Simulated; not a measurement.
# AlN (P6_3mc): N_i (6-fold void), q = 0

Wanted: the geometry of N_i (6-fold void) at charge 0 in AlN (P6_3mc), and the states that it brings. We take a cell of 72 host atoms with 1 N put in.

Method: plane-wave PAW DFT, r2SCAN and PBEsol; relaxation and single points of a defect supercell.

## (1) Starting point

The cell holds 73 atoms: 36 Al and 37 N. Cell: a = 9.320 Å, b = 9.320 Å, c = 9.956 Å, α = 90.0°, β = 90.0°, γ = 120.0°. It derives from AlN (space group P6_3mc). Nearest the centre at fractional (0.768, 0.717, 0.095): N73 at 0.00 Å, N71 at 1.82 Å, Al65 at 1.82 Å, Al62 at 1.82 Å, N60 at 1.82 Å, Al70 at 1.82 Å, N68 at 1.82 Å, N39 at 2.78 Å.

As a file:

```xyz
73
Lattice="9.3196 0.0000 0.0000 -4.6598 8.0710 0.0000 0.0000 0.0000 9.9565" Properties=species:S:1:pos:R:3 pbc="T T T"
Al    1.5533    0.8968    2.4852
Al    0.0000    1.7936    4.9743
N     1.5533    0.8968    4.3848
N     0.0000    1.7936    1.8957
Al    1.5533    0.8968    7.4634
Al    0.0000    1.7936    9.9525
N     1.5533    0.8968    9.3631
N     0.0000    1.7936    6.8739
Al    0.0000    3.5871    2.4852
Al   -1.5533    4.4839    4.9743
N     0.0000    3.5871    4.3848
N    -1.5533    4.4839    1.8957
Al    0.0000    3.5871    7.4634
Al   -1.5533    4.4839    9.9525
N     0.0000    3.5871    9.3631
N    -1.5533    4.4839    6.8739
Al   -1.5533    6.2774    2.4852
Al   -3.1065    7.1742    4.9743
N    -1.5533    6.2774    4.3848
N    -3.1065    7.1742    1.8957
Al   -1.5533    6.2774    7.4634
Al   -3.1065    7.1742    9.9525
N    -1.5533    6.2774    9.3631
N    -3.1065    7.1742    6.8739
Al    4.6598    0.8968    2.4852
Al    3.1065    1.7936    4.9743
N     4.6598    0.8968    4.3848
N     3.1065    1.7936    1.8957
Al    4.6598    0.8968    7.4634
Al    3.1065    1.7936    9.9525
N     4.6598    0.8968    9.3631
N     3.1065    1.7936    6.8739
Al    3.1065    3.5871    2.4852
Al    1.5533    4.4839    4.9743
N     3.1065    3.5871    4.3848
N     1.5533    4.4839    1.8957
Al    3.1065    3.5871    7.4634
Al    1.5533    4.4839    9.9525
N     3.1065    3.5871    9.3631
N     1.5533    4.4839    6.8739
Al    1.5533    6.2774    2.4852
Al    0.0000    7.1742    4.9743
N     1.5533    6.2774    4.3848
N     0.0000    7.1742    1.8957
Al    1.5533    6.2774    7.4634
Al    0.0000    7.1742    9.9525
N     1.5533    6.2774    9.3631
N     0.0000    7.1742    6.8739
Al    7.7663    0.8968    2.4852
Al    6.2130    1.7936    4.9743
N     7.7663    0.8968    4.3848
N     6.2130    1.7936    1.8957
Al    7.7663    0.8968    7.4634
Al    6.2130    1.7936    9.9525
N     7.7663    0.8968    9.3631
N     6.2130    1.7936    6.8739
Al    6.2130    3.5871    2.4852
Al    4.6598    4.4839    4.9743
N     6.2130    3.5871    4.3848
N     4.6598    4.4839    1.8957
Al    6.2130    3.5871    7.4634
Al    4.6598    4.4839    9.9525
N     6.2130    3.5871    9.3631
N     4.6598    4.4839    6.8739
Al    4.6598    6.2774    2.4852
Al    3.1065    7.1742    4.9743
N     4.6598    6.2774    4.3848
N     3.1065    7.1742    1.8957
Al    4.6598    6.2774    7.4634
Al    3.1065    7.1742    9.9525
N     4.6598    6.2774    9.3631
N     3.1065    7.1742    6.8739
N     3.8169    5.7908    0.9459
```

Known beforehand: the electronic dielectric constant, (4.49, 4.49, 4.72), and the static one, (8.15, 8.15, 9.65), computed on the host (DFPT, PBEsol, on the r2SCAN cell), and a cell off the functional's own equilibrium shifts the ionic part.

The cell's shortest repeat is 9.3 Å.

The total moment is held at 1 μB.

## (2) Relaxation, r2SCAN

Random displacements of about 0.05 Å break the site symmetry at the start, so that the relaxation can reach a distorted minimum if there is one. Forces are taken at one point at (¼, ¼, ¼). The electron count is odd, so at least one spin is unpaired; this run locks the moment at 1 μB.

Contents of q0_M1.relax/input.yaml:

```yaml
crystal:
  lattice:
    - [3.10652185, 3.0e-08, 0.0]
    - [-1.55326095, 2.69032682, 0.0]
    - [0.0, 0.0, 4.97823886]
  atoms:
    - { symbol: Al, position: [0.66666667, 0.33333333, 0.49920333] }
    - { symbol: Al, position: [0.33333333, 0.66666667, 0.99920333] }
    - { symbol: "N", position: [0.66666667, 0.33333333, 0.88079667] }
    - { symbol: "N", position: [0.33333333, 0.66666667, 0.38079667] }
  supercell: [3, 3, 2]
  defects:
    - { interstitial: { symbol: "N", position: [0.768304, 0.717485, 0.095] } }
basis:
  ecutwfc: 500
  xc_grid: 2
hamiltonian:
  xc: r2scan
  pseudopotentials: { kind: paw, paw: { folder: soft_1 } }
kpoints:
  mp_grid: { grid: [1, 1, 1], shift: [0.25, 0.25, 0.25] }
magnetization:
  spin_polarized: true
  initial_magnetization: 1
  spin_locking: { lock_magnetization: hard }
scf:
  occupations: { method: fixed }
  max_iter: 80
output:
  forces: true
  charged_corrections: { epsilon: [4.49, 4.49, 4.72], static_epsilon: [8.15, 8.15, 9.65] }
relax:
  f_tol: 0.02
  max_steps: 80
  random_displacement: { amplitude: 0.05, seed: 4082 }
checkpoint:
  write: "../q0_M1.relax.run"
  compress: false
  write_wavefunctions: true
  write_every: 100000
```

Run with:

```bash
$ dft run input.yaml --threads 4 --pin off --max-ram 15073MiB --backend cpu --events-out ev --progress --plain --runs-dir out
```

Numbers of over 12 decimals in the logs are rounded to 6 here.

What it wrote:

```text
[... repeated set-up lines and file paths are left out, and long positions are rounded to six places ...]
Warning: This run holds its total moment fixed (magnetization.spin_locking.lock_magnetization: hard) and mixes its density by anderson or broyden (scf.mixing.algorithm, typed or taken by auto). [...]
Engine: dft, aarch64-unknown-linux-gnu
Pseudopotentials: kind: paw
Pseudopotential: Al, paw, valence charge 3, recommended cutoff 500 eV (meta_gga), soft_1/Al.paw
Pseudopotential: N, paw, valence charge 5, recommended cutoff 500 eV (meta_gga), soft_1/N.paw
Functional definition: r2SCAN
  parameter k0 = 0.174
  parameter k1 = 0.065
  parameter a1 = 4.9479
  exchange = r2scan_x(k0 = k0, k1 = k1, a1 = a1)
  correlation = r2scan_c
Crystal: 73 atoms, lattice volume = 748.907 Å³
Basis set: ecut = 500 eV, 18913 PW (Γ), exchange–correlation on 144×144×150 points (8 copies of the dense FFT grid, shifted against one another)
Bands: 220, of which v1, the nominal top of the filled ones, is band 147 counted from 1 (146 counted from 0)
Symmetry: 1 space group operations
k-points: 1
Non-local potential: Al, projectors of the file, l = 0: 2, l = 1: 2, l = 2: 1
Non-local potential: N, projectors of the file, l = 0: 2, l = 1: 2, l = 2: 1
PAW form: soft (Blöchl's): semilocal exchange-correlation on the pseudo side does not see the compensation charge
PAW frozen core: Al, regenerated for the run's functional (the file was generated under x = pbe(κ = 0.804, μ = 0.219515), c = pbe(β = 0.066725))
PAW frozen core: N, regenerated for the run's functional (the file was generated under x = pbe(κ = 0.804, μ = 0.219515), c = pbe(β = 0.066725))
PAW one-centre angular grid: Al, 302 points (default); XC on 160 Gauss nodes
PAW one-centre angular grid: N, 302 points (default); XC on 160 Gauss nodes
Initial density: superposition of atomic densities (chi_scale 0.1, normalization cell, long waves kept (reshape's long-wave potential 0.17 eV rms))
Starting moments: Σ|m| = 1 μB on 73 of 73 sites
Initial wavefunctions: pseudopotential atomic-orbital guess
Functional: x = r2scan, c = r2scan; τ floored in thin density (d = 2e-4 eV/Å³)
SCF iter   1: F=—  HF=-33835.996889 eV  |F-HF|=—  |Δ(HF+E_count)|=         —  Δρ=6.84e-2 (↑6.84e-2 ↓6.82e-2)  dr2=1.68e2  dr2_τ=4.95e0  dr2_m=3.75e-1  M=1.000 μB ∫|m|=1.013 μB  β_m=1.20  ethr=3.10e-3  ⟨swp⟩=6.0  Hψ=1502  notcnv=0  defer=142
preconditioner: auto → Resta (q_TF=auto, 2.333 Å⁻¹)  ε∞=3.3  [insulator: Δε(μ)=0.777 eV  Ē_g=15.283 eV  n_scr=156 (ndim 8)  ℏωp=23.2 eV  f_vac=0.000  ε∞_Penn≈3.3]
spin=Collinear: Resta preconditioning applied to the charge; magnetization (m = ρ↑ − ρ↓) channel mixes plain (no charge-response kernel on spin).
SCF iter   2: F=—  HF=-33802.945463 eV  |F-HF|=—  |Δ(HF+E_count)|=    3.31e1  Δρ=3.55e-2 (↑3.55e-2 ↓3.53e-2)  dr2=4.56e1  dr2_τ=3.83e-1  dr2_m=2.81e-3  M=1.000 μB ∫|m|=1.123 μB  β_m=1.20  ethr=3.10e-3  ⟨swp⟩=3.0  Hψ=759  notcnv=0  defer=143  κ⁻¹=1.0e0(r=1)
SCF iter   3: F=—  HF=-33798.624460 eV  |F-HF|=—  |Δ(HF+E_count)|=    4.32e0  Δρ=1.78e-2 (↑1.78e-2 ↓1.78e-2)  dr2=5.89e0  dr2_τ=6.09e-2  dr2_m=2.67e-3  M=1.000 μB ∫|m|=1.155 μB  β_m=1.20  ethr=3.10e-3  ⟨swp⟩=2.0  Hψ=677  notcnv=0  defer=142  κ⁻¹=6.1e-2(r=2)
SCF iter   4: F=—  HF=-33799.244138 eV  |F-HF|=—  |Δ(HF+E_count)|=   6.20e-1  Δρ=1.18e-2 (↑1.18e-2 ↓1.18e-2)  dr2=2.07e0  dr2_τ=3.02e-2  dr2_m=4.86e-4  M=1.000 μB ∫|m|=1.144 μB  β_m=1.20  ethr=2.01e-3  ⟨swp⟩=2.0  Hψ=384  notcnv=0  defer=142  κ⁻¹=6.2e-3(r=3)
SCF iter   5: F=—  HF=-33799.409134 eV  |F-HF|=—  |Δ(HF+E_count)|=   1.65e-1  Δρ=1.65e-3 (↑1.43e-3 ↓1.65e-3)  dr2=3.99e-2  dr2_τ=1.03e-3  dr2_m=1.21e-3  M=1.000 μB ∫|m|=1.131 μB  β_m=1.20  ethr=7.07e-4  ⟨swp⟩=2.0  Hψ=310  notcnv=0  defer=143  κ⁻¹=1.5e-4(r=4)
SCF iter   6: F=—  HF=-33799.413808 eV  |F-HF|=—  |Δ(HF+E_count)|=   4.67e-3  Δρ=8.97e-4 (↑8.97e-4 ↓8.62e-4)  dr2=1.16e-2  dr2_τ=2.10e-4  dr2_m=1.64e-4  M=1.000 μB ∫|m|=1.132 μB  β_m=1.20  ethr=1.36e-5  ⟨swp⟩=3.0  Hψ=603  notcnv=0  defer=143  κ⁻¹=1.3e-4(r=5)
SCF iter   7: F=—  HF=-33799.415402 eV  |F-HF|=—  |Δ(HF+E_count)|=   1.59e-3  Δρ=4.84e-4 (↑4.76e-4 ↓4.84e-4)  dr2=3.72e-3  dr2_τ=5.83e-5  dr2_m=1.95e-5  M=1.000 μB ∫|m|=1.132 μB  β_m=1.20  ethr=3.97e-6  ⟨swp⟩=2.0  Hψ=639  notcnv=0  defer=143  κ⁻¹=1.4e-5(r=6)
SCF iter   8: F=—  HF=-33799.415340 eV  |F-HF|=—  |Δ(HF+E_count)|=   6.13e-5  Δρ=2.08e-4 (↑2.08e-4 ↓2.07e-4)  dr2=7.56e-4  dr2_τ=1.55e-5  dr2_m=8.95e-6  M=1.000 μB ∫|m|=1.130 μB  β_m=1.20  ethr=1.27e-6  ⟨swp⟩=2.0  Hψ=668  notcnv=0  defer=143  κ⁻¹=5.9e-6(r=7)
SCF iter   9: F=—  HF=-33799.415621 eV  |F-HF|=—  |Δ(HF+E_count)|=   2.81e-4  Δρ=6.04e-5 (↑5.91e-5 ↓6.04e-5)  dr2=8.31e-5  dr2_τ=1.29e-6  dr2_m=1.16e-6  M=1.000 μB ∫|m|=1.130 μB  β_m=1.20  ethr=2.58e-7  ⟨swp⟩=2.0  Hψ=595  notcnv=0  defer=143  κ⁻¹=4.1e-7(r=8)
SCF iter  10: F=—  HF=-33799.415614 eV  |F-HF|=—  |Δ(HF+E_count)|=   7.67e-6  Δρ=3.14e-5 (↑3.13e-5 ↓3.14e-5)  dr2=2.12e-5  dr2_τ=3.36e-7  dr2_m=1.26e-7  M=1.000 μB ∫|m|=1.130 μB  β_m=1.20  ethr=2.84e-8  ⟨swp⟩=2.0  Hψ=595  notcnv=0  defer=143  κ⁻¹=4.7e-7(r=8)
SCF iter  11: F=-33799.415607 eV  HF=-33799.415607 eV  |F-HF|=7.69e-7  |Δ(HF+E_count)|=   6.27e-6  Δρ=1.55e-5 (↑1.46e-5 ↓1.55e-5)  dr2=3.16e-6  dr2_τ=9.14e-8  dr2_m=1.18e-7  M=1.000 μB ∫|m|=1.130 μB  ethr=3.41e-9  ⟨swp⟩=3.0  Hψ=1034  notcnv=0
SCF 1 converged in 11 iterations: F = -33799.415607 eV  dr2 = 3.16e-6
  greatest PAW one-centre occupation: 0.887 electrons in one spin orbital (limit 2), on the N atom at site 72 (counted from 0), in its partial waves of l = 0
relax step   1: F+E_penalty+E_count = -33799.41560664 eV  Δ(F+E_penalty+E_count) = +0.000e0 eV  max|allowed force component| = 5.000e0 eV/Å  Δτ_max = 0.0000 Å  (11 SCF iters, dr2 threshold 1.00e-5 eV, accepted)
[... the SCF cycles and remarks between the steps are left out from here to the last step ...]
relax step   2: F+E_penalty+E_count = -33802.35083247 eV  Δ(F+E_penalty+E_count) = -2.935e0 eV  max|allowed force component| = 2.547e0 eV/Å  Δτ_max = 0.1350 Å  (8 SCF iters, dr2 threshold 1.00e-4 eV, accepted)
relax step   3: F+E_penalty+E_count = -33803.89812589 eV  Δ(F+E_penalty+E_count) = -1.547e0 eV  max|allowed force component| = 2.884e0 eV/Å  Δτ_max = 0.2000 Å  (8 SCF iters, dr2 threshold 1.00e-4 eV, accepted)
relax step   4: F+E_penalty+E_count = -33804.76858663 eV  Δ(F+E_penalty+E_count) = -8.705e-1 eV  max|allowed force component| = 1.407e0 eV/Å  Δτ_max = 0.1952 Å  (8 SCF iters, dr2 threshold 1.00e-4 eV, accepted)
[...]
SCF iter   1: F=—  HF=-33806.309163 eV  |F-HF|=—  |Δ(HF+E_count)|=         —  Δρ=9.22e-4 (↑6.44e-4 ↓9.22e-4)  dr2=5.47e-3  dr2_τ=3.53e-3  dr2_m=2.24e-3  M=1.000 μB ∫|m|=1.135 μB  β_m=1.20  ethr=1.84e-5  ⟨swp⟩=5.0  Hψ=1077  notcnv=0  defer=143
SCF iter   2: F=—  HF=-33806.316189 eV  |F-HF|=—  |Δ(HF+E_count)|=   7.03e-3  Δρ=3.94e-4 (↑3.94e-4 ↓3.78e-4)  dr2=2.65e-3  dr2_τ=1.27e-5  dr2_m=4.89e-5  M=1.000 μB ∫|m|=1.135 μB  β_m=1.20  ethr=1.87e-6  ⟨swp⟩=3.0  Hψ=863  notcnv=0  defer=143  κ⁻¹=1.0e0(r=1)
SCF iter   3: F=—  HF=-33806.315935 eV  |F-HF|=—  |Δ(HF+E_count)|=   2.54e-4  Δρ=2.53e-4 (↑2.47e-4 ↓2.53e-4)  dr2=1.16e-3  dr2_τ=4.59e-6  dr2_m=2.60e-6  M=1.000 μB ∫|m|=1.135 μB  β_m=1.20  ethr=9.04e-7  ⟨swp⟩=2.0  Hψ=598  notcnv=0  defer=136  κ⁻¹=5.7e-2(r=2)
SCF iter   4: F=—  HF=-33806.315828 eV  |F-HF|=—  |Δ(HF+E_count)|=   1.07e-4  Δρ=7.55e-5 (↑7.55e-5 ↓6.83e-5)  dr2=7.59e-5  dr2_τ=9.15e-7  dr2_m=3.44e-6  M=1.000 μB ∫|m|=1.135 μB  β_m=1.20  ethr=3.95e-7  ⟨swp⟩=2.0  Hψ=598  notcnv=0  defer=136  κ⁻¹=8.5e-3(r=3)
SCF iter   5: F=—  HF=-33806.315320 eV  |F-HF|=—  |Δ(HF+E_count)|=   5.08e-4  Δρ=4.18e-5 (↑4.18e-5 ↓3.71e-5)  dr2=2.12e-5  dr2_τ=2.50e-7  dr2_m=3.65e-7  M=1.000 μB ∫|m|=1.135 μB  β_m=1.20  ethr=2.59e-8  ⟨swp⟩=2.5  Hψ=598  notcnv=0  defer=136  κ⁻¹=1.8e-3(r=4)
SCF iter   6: F=—  HF=-33806.315325 eV  |F-HF|=—  |Δ(HF+E_count)|=   5.01e-6  Δρ=2.01e-5 (↑1.75e-5 ↓2.01e-5)  dr2=4.55e-6  dr2_τ=5.60e-8  dr2_m=1.46e-7  M=1.000 μB ∫|m|=1.135 μB  β_m=1.20  ethr=7.24e-9  ⟨swp⟩=2.0  Hψ=597  notcnv=0  defer=136  κ⁻¹=2.6e-4(r=5)
SCF iter   7: F=—  HF=-33806.315327 eV  |F-HF|=—  |Δ(HF+E_count)|=   1.70e-6  Δρ=7.65e-6 (↑7.65e-6 ↓6.45e-6)  dr2=6.81e-7  dr2_τ=8.94e-9  dr2_m=1.14e-8  M=1.000 μB ∫|m|=1.135 μB  β_m=1.20  ethr=1.55e-9  ⟨swp⟩=2.5  Hψ=598  notcnv=0  defer=136  κ⁻¹=5.8e-5(r=6)
SCF iter   8: F=—  HF=-33806.315327 eV  |F-HF|=—  |Δ(HF+E_count)|=   3.54e-7  Δρ=2.98e-6 (↑2.98e-6 ↓2.92e-6)  dr2=1.08e-7  dr2_τ=1.46e-9  dr2_m=3.71e-9  M=1.000 μB ∫|m|=1.135 μB  β_m=1.20  ethr=2.33e-10  ⟨swp⟩=2.0  Hψ=597  notcnv=0  defer=136  κ⁻¹=1.3e-5(r=7)
SCF iter   9: F=-33806.315327 eV  HF=-33806.315327 eV  |F-HF|=1.45e-8  |Δ(HF+E_count)|=   7.52e-8  Δρ=1.41e-6 (↑1.24e-6 ↓1.41e-6)  dr2=2.52e-8  dr2_τ=3.50e-10  dr2_m=3.10e-10  M=1.000 μB ∫|m|=1.135 μB  ethr=3.41e-11  ⟨swp⟩=4.0  Hψ=1144  notcnv=0
SCF 15 converged in 9 iterations: F = -33806.315327 eV  dr2 = 2.52e-8
relax step  15: F+E_penalty+E_count = -33806.31532709 eV  Δ(F+E_penalty+E_count) = -5.205e-4 eV  max|allowed force component| = 1.209e-2 eV/Å  Δτ_max = 0.0106 Å  (9 SCF iters, accepted)
NSCF: frozen V_eff on 1 k-points
the band table was solved once a step of the walk had ended and its energy, with any forces and stress, was formed, with the checks that follow a solve (2359 applications of the Hamiltonian). They found nothing against the state; [...]
iter 1 solved again at ethr=8.60e-12 eV; its pass at ethr=3.10e-3 eV (dr2=2.52e-8 eV) is discarded
SCF iter   1: F=—  HF=-33806.315327 eV  |F-HF|=—  |Δ(HF+E_count)|=         —  Δρ=1.41e-6 (↑1.24e-6 ↓1.41e-6)  dr2=2.52e-8  dr2_τ=3.50e-10  dr2_m=3.10e-10  M=1.000 μB ∫|m|=1.135 μB  β_m=1.20  ethr=8.60e-12  ⟨swp⟩=1.0  Hψ=1220  notcnv=0
SCF iter   2: F=-33806.315327 eV  HF=-33806.315327 eV  |F-HF|=9.11e-9  |Δ(HF+E_count)|=   8.19e-9  Δρ=1.04e-6 (↑9.42e-7 ↓1.04e-6)  dr2=1.43e-8  dr2_τ=1.55e-10  dr2_m=5.77e-11  M=1.000 μB ∫|m|=1.135 μB  ethr=8.60e-12  ⟨swp⟩=2.5  Hψ=850  notcnv=0
SCF 16 converged in 2 iterations: F = -33806.315327 eV  dr2 = 1.43e-8
NSCF: frozen V_eff on 1 k-points
the band table was solved once a step of the walk had ended and its energy, with any forces and stress, was formed, with the checks that follow a solve (1582 applications of the Hamiltonian). They found nothing against the state; [...]
SCF converged after 2 iterations
Stability not checked: this state was not tested for a lower state beside it, because the mixer in use, unlike msr1, does not test its closes by its own steps (another_mixer; see scf.mixing.algorithm and scf.lower_state_search)
Magnetization: 1.0000 μB (147.0000 up, 146.0000 down)
Absolute magnetization: 1.1385 μB (∫|ρ↑−ρ↓|, with the PAW one-centre terms)
Spin contamination: 0.0056 ħ² per cell (⟨S²⟩ above its minimum at these occupations)
Per-site moments (μB) at R_I (Å): [(-2.247341997790319e-6, 0.771863), (9.638063366244838e-6, 0.775796), (0.000273818, 0.773428), [... 70 left out ...]
Free energy (F): -33806.315327 eV
Harris-Foulkes:  -33806.315327 eV  (|F-HF|=9.11e-9)
Internal energy: -33806.315327 eV  (E = F + TS)
E sigma→0 (E₀):  -33806.315327 eV
Fermi energy:    8.401641 (↑ 8.172637, ↓ 8.401641) eV
--- Per-component energies (eV) ---
  E_band       = 428.478058
  E_kinetic    = 5828.127880
  E_local      = -7838.699312  (includes V_loc(G=0)·N_el)
  E_nonlocal   = 1608.972661
  E_hartree    = 2921.302060
  E_xc         = -3530.832461
  E_vxc        = -4334.690591  (∫ρ·V_xc dr)
  E_paw        = -21911.439382  (= ΣΔE_a)
  E_vpaw       = -909.492527  (= ΣTr[D̂ρ^β])
  E_aug_tail   = 0.000375  (compensation charges beyond the density's cutoff)
  E_vtau       = 231.655437  (kinetic-family band-sum trace: ∫τ·v_τ [+ j·A + Jᵃ·Aᵃ] dr)
  E_ewald      = -10880.489360
  E_core_change = -3.257789  (= ΣΔE_core)
  E_smearing   = -0.000000  (= −TS)
  E_closure    = 0.000000  (closes the sum)
  Σ components = -33806.315327   (vs F -33806.315327, Δ=0.00e0)
--- Forces (eV/Å), atoms counted from 1 ---
  atom   1  Al     0.00091813    -0.00229196    -0.00156565
  atom   2  Al     0.00078165     0.00025302    -0.00019932
  [... 30 atoms left out ...]
  atom  33  Al     0.00241352    -0.00113601    -0.00132281
  [... 5 atoms left out ...]
  atom  39  N      0.00255619    -0.00103908     0.00001253
  [... 7 atoms left out ...]
  atom  47  N      0.00179741     0.00089297     0.00212981
  [... 12 atoms left out ...]
  atom  60  N     -0.00089412     0.00006993     0.00046198
  [... 1 atom left out ...]
  atom  62  Al     0.00091814    -0.00786941     0.00079834
  [... 2 atoms left out ...]
  atom  65  Al     0.00193884    -0.00320048     0.01203731
  [... 2 atoms left out ...]
  atom  68  N      0.00482155    -0.00246929    -0.00655827
  [... 1 atom left out ...]
  atom  70  Al     0.00334202     0.00142374    -0.00292194
  atom  71  N     -0.00486610     0.00247603    -0.00148953
  [... 1 atom left out ...]
  atom  73  N     -0.00555127     0.00169676     0.00772028
  max |Σ_I F_I| component: 6.99e-3 eV/Å
--- Band table (eV) ---
  k-point 0 ↑: bands = ["-12.3728", "-8.6534", "-8.3710", "-8.3274", [... 212 left out ...] "17.9919", "18.1087", "18.4225", "18.5682"]
  k-point 0 ↓: bands = ["-11.8221", "-8.6479", "-8.3673", "-8.3141", [... 212 left out ...] "18.0209", "18.1537", "18.4612", "18.5914"]
--- Relaxed structure (15 steps of the walk, 13 accepted, 0 SCFs on fresh bases) ---
  F+E_penalty+E_count = -33806.31532709 eV   max|allowed force component| = 1.209e-2 eV/Å
  atoms:
    - { symbol: Al, position: [0.222331, 0.113334, 0.252181] }
    - { symbol: Al, position: [0.109356, 0.221724, 0.503520] }
    [... 30 atoms left out ...]
    - { symbol: Al, position: [0.548767, 0.440874, 0.256022] }
    [... 5 atoms left out ...]
    - { symbol: N, position: [0.550718, 0.441370, 0.941843] }
    [... 7 atoms left out ...]
    - { symbol: N, position: [0.550197, 0.776593, 0.941944] }
    [... 12 atoms left out ...]
    - { symbol: N, position: [0.770436, 0.545618, 0.203671] }
    [... 1 atom left out ...]
    - { symbol: Al, position: [0.761355, 0.536554, 1.015649] }
    [... 2 atoms left out ...]
    - { symbol: Al, position: [0.887752, 0.777605, 0.240989] }
    [... 2 atoms left out ...]
    - { symbol: N, position: [0.770394, 0.891696, 0.203861] }
    [... 1 atom left out ...]
    - { symbol: Al, position: [0.760461, 0.892712, 1.015845] }
    - { symbol: N, position: [0.948142, 0.804506, 0.887896] }
    [... 1 atom left out ...]
    - { symbol: N, position: [0.859758, 0.765102, 0.006592] }
```

The job ended after 7.1 min (4 threads of Arm Neoverse V1, shared host; peak memory 2.7 GiB).

The steps of the relaxation:

| step | energy less that of the first step (eV) | largest force component (eV/Å) |
| --- | --- | --- |
| 1 | 0.0000 | 5.0001 |
| 2 | -2.9352 | 2.5466 |
| 3 | -4.4825 | 2.8838 |
| 4 | -5.3530 | 1.4066 |
| 5 | -6.0777 | 1.4261 |
| 6 | -6.5304 | 1.9092 |
| 7 | -6.8269 | 0.3693 |
| 8 | -6.8350 | 0.6009 |
| 9 | -6.7078 | 0.8047 |
| 10 | -6.8818 | 0.3047 |
| 11 | -6.8905 | 0.1949 |
| 12 | -6.8977 | 0.1330 |
| 13 | -6.8992 | 0.0826 |
| 14 | -6.8981 | 0.1146 |
| 15 | -6.8997 | 0.0121 |

Relaxation steps 9, 14 were tried and not accepted.

The atoms that moved most (Å, from the sites as typed, ahead of the random displacement, the mean shift of all atoms taken out):

| atom | dx | dy | dz | length |
| --- | --- | --- | --- | --- |
| N73 | 0.634 | 0.384 | -0.883 | 1.153 |
| N71 | 0.431 | 0.215 | -0.526 | 0.713 |
| Al69 | 0.022 | 0.012 | -0.374 | 0.375 |
| Al70 | -0.176 | 0.030 | 0.158 | 0.239 |
| Al62 | -0.061 | -0.154 | 0.157 | 0.228 |
| N24 | 0.067 | 0.037 | -0.140 | 0.159 |
| N68 | -0.079 | 0.022 | 0.131 | 0.154 |
| N60 | -0.019 | -0.081 | 0.129 | 0.153 |

The largest force component ends at 0.0121 eV/Å, within the tolerance of 0.02 eV/Å. The energy fell by 6.90 eV, counted from the randomly displaced start.

Neighbours of N73 at the end:

```csv
atom,distance (Å)
N71,1.381
Al70,1.838
Al62,1.853
Al22,2.114
Al65,2.345
N68,2.632
N60,2.650
N20,2.817
```

Among the atoms that came to bonding distance: N71–N73 1.38 Å (from 1.82).

[end of part 1 of 2]

[Logs are printed without paths, hosts, clocks, repeated set-up lines and the standing remarks that a program may print on its own settings, such as how far it seeks lower states.]

[Hosts, paths, dates, database ids (printed as entryN), source tags and the programs' standing remarks are cut or masked in the printed files.]

[A defect's name tells the site on which it was built; relaxed atoms can leave that site.]

[For some hosts the program warned that the k-mesh of the response run may be too coarse for force constants and the static dielectric constant; such warnings are not shown here.]
